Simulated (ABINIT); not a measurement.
BN (Qingsongite), treated twice.

```xyz
2
Lattice="0.0000 1.8075 1.8075 1.8075 0.0000 1.8075 1.8075 1.8075 0.0000" Properties=species:S:1:pos:R:3 pbc="T T T"
B     0.0000    0.0000    0.0000
N     0.9037    0.9038    0.9037
```

The cell and positions come from the Crystallography Open Database and are kept as given unless a step says otherwise.

The first (ABINIT, G0W0 on LDA, norm-conserving files, 6×6×6 mesh, 48 bands, screening to 264 eV, Godby-Needs plasmon pole) moved the gap on the mesh from 4.42 eV to 6.16 eV.

**Question.** What gap does the second give (ABINIT, QSGW on LDA, norm-conserving files, 6×6×6 mesh, 48 bands, screening to 264 eV, Godby-Needs plasmon pole, carried to self-consistency)?

6.91 eV, that is +0.74 eV from the first. Updating levels and orbitals weakens the screening, and without vertex terms the gap overshoots.

The 6×6×6 mesh is coarse for this cell, which bears on the long-range parts of exchange and screening.

In the updated screening the q = 0 part is built from Kohn-Sham bands under a rigid shift, the other q from the quasiparticle levels.

Measured cost of this study's runs, whether or not they are used above (ABINIT, LDA, BN, 2 atoms, cutoff 36 Ha), all on 4 MPI ranks of Arm Neoverse N1, shared host:

| run | k-mesh | bands | screening cutoff | frequencies | runs | wall time |
| --- | --- | --- | --- | --- | --- | --- |
| SCF | 10×10×10 | – | – | – | 1 | 7 s |
| states at fixed density | 6×6×6 | 56 | – | – | 1 | 7.3 s |
| screening | 6×6×6 | 48 | 9.7 Ha | plasmon pole | 1 | 15 s |
| G0W0 self-energy | 6×6×6 | 48 | 9.7 Ha | plasmon pole | 1 | 7.8 s |
| QSGW self-energy, one cycle | 6×6×6 | 48 | 9.7 Ha | plasmon pole | 5 | 4.1 min each |
| screening, one cycle | 6×6×6 | 48 | 9.7 Ha | plasmon pole | 8 | 2.9 to 14 s each |

Each time is that of one step. Some steps read the files of earlier runs, which need not all be listed here.

[Paths, hosts, dates, memory and timing lines, banners, echoed tables and standing remarks are left out of the program output.]

[Logs are printed without paths, hosts, clocks, repeated set-up lines and the standing remarks that a program may print on its own settings, such as how far it seeks lower states.]

[Runs of the session that timed out or met a known fault of the program may be left out.]

[Hosts, paths, dates, database ids (printed as entryN), source tags and the programs' standing remarks are cut or masked in the printed files.]

[G0W0 gaps are taken among the corrected bands and points alone; a level outside them can change the order at an edge.]

[Where the unnamed code stands beside ABINIT at settings called matched, ABINIT's density can come from a denser mesh and the files from another edition; pairs whose starting gaps differed by over 0.03 eV were left out, so agreement reads better than it is.]
